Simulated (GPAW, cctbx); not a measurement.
## Bonding in ZnSiP2 as X-rays see it

Aim: compute the bonding part of the density of ZnSiP2, find which reflections carry it, and see how it biases an ordinary refinement.

**Measured cell.** a = 5.3986 Å, c = 10.4502 Å, by single crystal X-ray diffraction (“Solar energy conversion properties and defect physics of ZnSiP$_2$”, 2015, arxiv:1506.05371).

The start was typed in with rough parameters and relaxed. All numbers below are calculated, apart from the measured values cited.

**1. Relax the structure**

The density hangs on the geometry, so cell and atoms are relaxed first, with the symmetry held. The cutoff is set higher than for the density because stress converges slowly with plane waves.

Settings: GPAW 26.7.0, PBE, 570 eV, 4×4×4 k-points, Fermi–Dirac width 0.05 eV, BFGS to 0.03 eV/Å.

```text
cell
1.0
     5.430000000    0.000000000    0.000000000
     0.000000000    5.430000000    0.000000000
    -2.715000000   -2.715000000    5.250000000
P Zn Si
4 2 2
Direct
0.625000000 0.144000000 0.750000000
0.125000000 0.606000000 0.750000000
0.394000000 0.375000000 0.250000000
0.856000000 0.875000000 0.250000000
0.000000000 0.000000000 0.000000000
0.250000000 0.750000000 0.500000000
0.500000000 0.500000000 0.000000000
0.750000000 0.250000000 0.500000000
```

```console
$ OMP_NUM_THREADS=1 mpirun -n 4 gpaw python run.py > gpaw.log
```

```text
BFGS:    0      -37.196923        0.115980
BFGS:    1      -37.197689        0.096663
BFGS:    2      -37.199440        0.038213
BFGS:    3      -37.199466        0.037520
BFGS:    4      -37.199603        0.031820
BFGS:    5      -37.199771        0.019367
cell  5.4303 5.4303 6.5133  114.64 114.64 90.00
volume 155.142 A^3, largest force 0.019 eV/A, largest stress 0.16 GPa
```

After 5 steps the volume has changed by +0.2 % and the energy by -0.003 eV; the largest stress left is 0.16 GPa. It took 73 s on 4 cores of Arm Neoverse V2 (shared host), peak memory 1.1 GiB.

Relaxed structure: I-42d (no. 122), a = 5.4303 Å, b = 5.4303 Å, c = 10.5222 Å, α = 90.00°, β = 90.00°, γ = 90.00°.

| atom | mult. | x | y | z |
| --- | --- | --- | --- | --- |
| Zn1 | 4 | 0 | 1/2 | 1/4 |
| P1 | 8 | 0.7325 | 1/4 | 1/8 |
| Si1 | 4 | 1/2 | 0 | 1/4 |

The relaxed a is +0.6 % from the measured value and c +0.7 %; the calculation has no thermal expansion or zero-point motion.

**2. Density and charge transfer**

X-rays see the whole electron density, so the PAW density is rebuilt with its core regions. Subtracting spherical free atoms from the same code cancels the cores and leaves the deformation density Δρ, the part due to bonding.

Settings: PBE, 450 eV, 4×4×4 k-points, Fermi–Dirac width 0.05 eV; primitive cell of 8 atoms.

```console
$ OMP_NUM_THREADS=1 mpirun -n 4 gpaw python run.py > gpaw.log
```

```text
|iter:   1|       0s |  -38.036577 | +0.51 |       |
|iter:   2|       0s |  -37.920612 | -1.22 | -1.03 |
|iter:   3|       1s |  -37.227568 | -1.33 | -1.07 |
...
|iter:   9|       6s |  -37.170083c| -5.89 | -4.21c|
|iter:  10|       7s |  -37.170083c| -7.40 | -4.74c|
|iter:  11|       8s |  -37.170083c| -8.34c| -5.51c|
```

```text
gpts.py:43: UserWarning: Initial realspace grid (27,27,32) inconsistent with symmetries.
gpts.py:43: UserWarning: Initial realspace grid (27,27,32) inconsistent with symmetries.
gpts.py:43: UserWarning: Initial realspace grid (27,27,32) inconsistent with symmetries.
gpts.py:43: UserWarning: Initial realspace grid (27,27,32) inconsistent with symmetries.
gpts.py:70: UserWarning: Using symmetrized grid: (32,32,32).
gpts.py:70: UserWarning: Using symmetrized grid: (32,32,32).
gpts.py:70: UserWarning: Using symmetrized grid: (32,32,32).
gpts.py:70: UserWarning: Using symmetrized grid: (32,32,32).
grid (64, 64, 64)  electrons 148.000  moved by bonding 2.026 e
deformation density beyond 0.5 A of the nuclei: max 0.204, min -0.112 e/A^3
atom        x       y       z   Voronoi charge  moment
Zn1    0.2500  0.7500  0.5000      0.215       0.00
Zn2    0.0000  0.0000  0.0000      0.215       0.00
P 3    0.8575  0.3750  0.2500     -0.177       0.00
P 4    0.3925  0.8750  0.2500     -0.177       0.00
P 5    0.1250  0.1425  0.7500     -0.177       0.00
P 6    0.6250  0.6075  0.7500     -0.177       0.00
Si7    0.7500  0.2500  0.5000      0.140       0.00
Si8    0.5000  0.5000  0.0000      0.140       0.00
mean inner potential of superposed free atoms 13.947 V
total magnetic moment 0.000 muB
```

Deformation density in a plane through the shortest contact of the P atom at the origin, in 0.01 e/Å³ (clipped at ±99); x from -1.6 to 3.9 Å, y from 2.4 down to -2.4 Å:

```text
  3  -5   .  -5  -9  -6  -3  -2  -1  -1  -1  -1  -1  -1  -1  -1
  9   .   .   . -10  -6  -3  -2  -2  -2  -1  -1  -1  -1  -1  -1
  4  -6  -1   3   2   0  -1  -2  -2  -2  -2  -2  -1  -1  -2  -1
 -1  -2   7  17  15   6   1   0  -2  -4  -5  -4  -2  -1  -2  -2
 -1   0   8  16  13   2   0   3   1  -6 -10  -7  -3  -2  -2  -2
 -2  -2  -1  -1   .  -6   0  12  11  -2  -5   .  -6  -6  -4  -2
 -2  -3  -6  -8   .   .   6  19  17   4   .   .  -7 -10  -5  -3
 -1  -1  -1   0   .  -7  -1  10   9  -2  -4   .  -3  -5  -3  -2
 -1   0   2   4   0  -6  -4   0   0  -3   1  11  13   6   1   0
 -1   0   1   1   0  -2  -3  -2  -2   0   7  17  19   9   3   2
 -1  -1  -1   0  -1  -1  -2  -2  -1   0   3   7   6  -1   1   7
 -1  -1  -1  -1  -1  -1  -1  -1  -1  -1  -2  -6   .   .   3  13
 -1  -1  -1  -1  -1  -1  -1  -1  -1  -1  -1  -3   .   .   1  10
```

Atoms in or within 0.15 Å of the plane: P (0.0, 0.0), P (3.0, -2.1), Si (2.3, 0.0), Si (-0.9, 2.1) Å. Dots mark points within about 0.45 Å of a nucleus; large values next to them are atomic features.

P gains most (-0.18 e) and Zn loses most (+0.21 e), as electronegativity suggests. Such charges fall far short of formal ones, since overlapping free atoms already put density on their neighbours. Along the shortest contact from the P atom at the map's origin, P–Si at 2.27 Å, Δρ is +0.20 e/Å³ at the midpoint: a bond charge, the mark of covalency. At the midpoints of other shortest contacts it is +0.11 (Zn–P, 2.38 Å) e/Å³. Point values carry grid noise of about 0.01 e/Å³. The run needed 11 iterations, 14 s.

**3. From the density to structure factors**

The Fourier components of Δρ, added to those of the free atoms, give the static X-ray structure factors; the Mott–Bethe relation turns them into the Fourier components V of the potential that fast electrons feel.

```text
static structure factors of the conventional cell: F in electrons, V (Mott-Bethe) in volts
   h  k  l      d  |F| table  |F| free   |F| DFT   change   |V| free  |V| DFT  change %
   1  0  1  4.8256    38.896    38.887    38.621   -0.266     0.079    0.012    -84.8
   1  1  2  3.1016   170.446   170.567   171.484    0.917     6.066    5.908     -2.6
   1  0  3  2.9463    47.546    47.391    47.357   -0.033     0.572    0.577      0.7
   2  0  0  2.7152    54.760    54.464    53.514   -0.949     0.325    0.429     31.8
   0  0  4  2.6305    53.540    53.202    52.342   -0.860     0.286    0.374     30.7
   2  0  2  2.4128     0.984     0.986     0.986    0.000     0.040    0.040     -0.1
   2  1  1  2.3663    46.018    45.739    45.504   -0.235     0.677    0.687      1.5
   2  1  3  1.9966    35.367    34.997    34.731   -0.266     0.399    0.411      3.0
   1  0  5  1.9622    42.322    41.946    41.673   -0.272     0.564    0.579      2.8
   2  2  0  1.9199   194.870   194.422   193.586   -0.836     5.373    5.418      0.8
   2  0  4  1.8893   194.410   193.948   193.156   -0.791     5.304    5.346      0.8
   3  0  1  1.7839    48.154    47.778    47.668   -0.110     0.797    0.802      0.6
   3  1  0  1.7172     1.676     1.677     1.673   -0.005     0.053    0.053      0.4
   3  1  2  1.6325   132.369   131.877   130.749   -1.129     3.139    3.185      1.5
```

The largest X-ray change is -1.13 e on 312, 0.9 % of |F|. For electrons V goes as (Z − F)/g², so a change of F counts against Z − F, which is small at low angle and wherever the atoms' terms cancel: |V| of 200 moves by +31.8 % (0.33 to 0.43 V) against -1.7 % in |F|. The last three rows still change by up to 1.13 e; the table stops while the angles are still low. The tabulated Hartree–Fock atoms differ from the free DFT atoms by up to 0.49 e, so the choice of reference atom matters too.

**4. The functional ladder**

The same geometry is run with other functionals, to see whether the bonding signal is larger than the spread between approximations. Free atoms are LDA for LDA and PBE otherwise; meta-GGAs and hybrids keep PBE cores. Any other changed setting is in the row's label.

| run | ΔF 200 (e) | ΔF 112 (e) | ΔF 004 (e) | q(P) (e) | moved (e) | time |
| --- | --- | --- | --- | --- | --- | --- |
| PBE | -0.949 | +0.917 | -0.860 | -0.177 | 2.026 | 14 s |
| LDA | -0.907 | +0.854 | -0.832 | -0.165 | 1.962 | 13 s |
| RPBE | -0.964 | +0.940 | -0.863 | -0.187 | 2.089 | 14 s |
| r2SCAN | -0.923 | +0.929 | -0.819 | -0.194 | 2.175 | 29 s |
| PBE 300 eV | -0.960 | +0.908 | -0.871 | -0.181 | 2.037 | 12 s |
| PBE 650 eV | -0.949 | +0.915 | -0.859 | -0.178 | 2.023 | 28 s |
| PBE 2×2×2 | -1.006 | +0.949 | -0.848 | -0.184 | 2.075 | 9 s |
| PBE 150 eV (unsound) | -0.974 | +0.882 | -0.886 | -0.182 | 1.959 | 6.3 s |

At the base's settings ΔF(200) spans -0.964 to -0.907 e, a spread of 6 % of the PBE value; over the three listed reflections the spread is at most 9 %, so sign and size hold across the functionals. The run marked unsound (cutoff far too low) misses ΔF(200) by 0.025 e. Times are from shared hosts.

**5. What a spherical-atom refinement makes of it**

Routine crystallography fits spherical atoms. To see the bias, intensities are simulated from tabulated atoms plus the DFT change ΔF, so that bonding alone can misfit (4922 reflections of the full sphere, merged to the counts below, to 0.5 Å, 1.5 % proportional noise plus counting noise, assumed isotropic U as listed, Δρ smeared by the mean U) and refined with cctbx over different ranges.

```csv
range,data,R1,GooF,U Zn1 (true 0.0043),U P1 (true 0.0054),U Si1 (true 0.0055),largest shift (Å),"Δρ max, min (e/Å³)"
all data,651,0.0060,0.98,0.0043,0.0054,0.0055,0.0002,"0.14, -0.14"
"low resolution, d > 0.84",138,0.0056,1.21,0.0040,0.0052,0.0053,0.0002,"0.10, -0.09"
"high order, d < 0.75",454,0.0062,0.89,0.0043,0.0054,0.0055,0.0002,"0.10, -0.11"
"occupancies free, d > 0.7",240,0.0054,1.11,0.0042,0.0055,0.0054,0.0002,"0.11, -0.12"
```

With all data GooF is 0.98, so at this noise the bonding hardly shows; the top residual peak, near noise level, lies 0.98 Å from P and 1.52 Å from Zn. U of Zn1 is off by -7 % at low resolution and by +0 % from high-order data, where mostly the cores scatter (GooF 0.89). With Zn1 held at 1 and the scale free, the other occupancies refine to P1 1.003(0.002) and Si1 1.000(0.002), within three s.u. of full.

**6. Answer**

Bonding moves 2.03 e in the primitive cell of ZnSiP2 and changes the structure factors of the conventional cell in the table above by at most 1.13 e (312, 0.9 %), and among reflections above 2 % of the strongest by up to 1.7 % (200). The shortest bond, P–Si, has Δρ = +0.20 e/Å³ at its midpoint, a covalent bond charge. At the base's settings ΔF(200) spans -0.964 to -0.907 e, a spread of 6 % of the PBE value; over the three listed reflections the spread is at most 9 %, so sign and size hold across the functionals. With all data GooF is 0.98, so at this noise the bonding hardly shows. Limits: static density, frozen cores, no spin–orbit coupling.

[Outputs are excerpts: Python notices, other lines and further rows are left out; steps that failed or that the build refused (PBEsol, TPSS) are not shown.]

[Logs are printed without paths, hosts, clocks, repeated set-up lines and the standing remarks that a program may print on its own settings, such as how far it seeks lower states.]
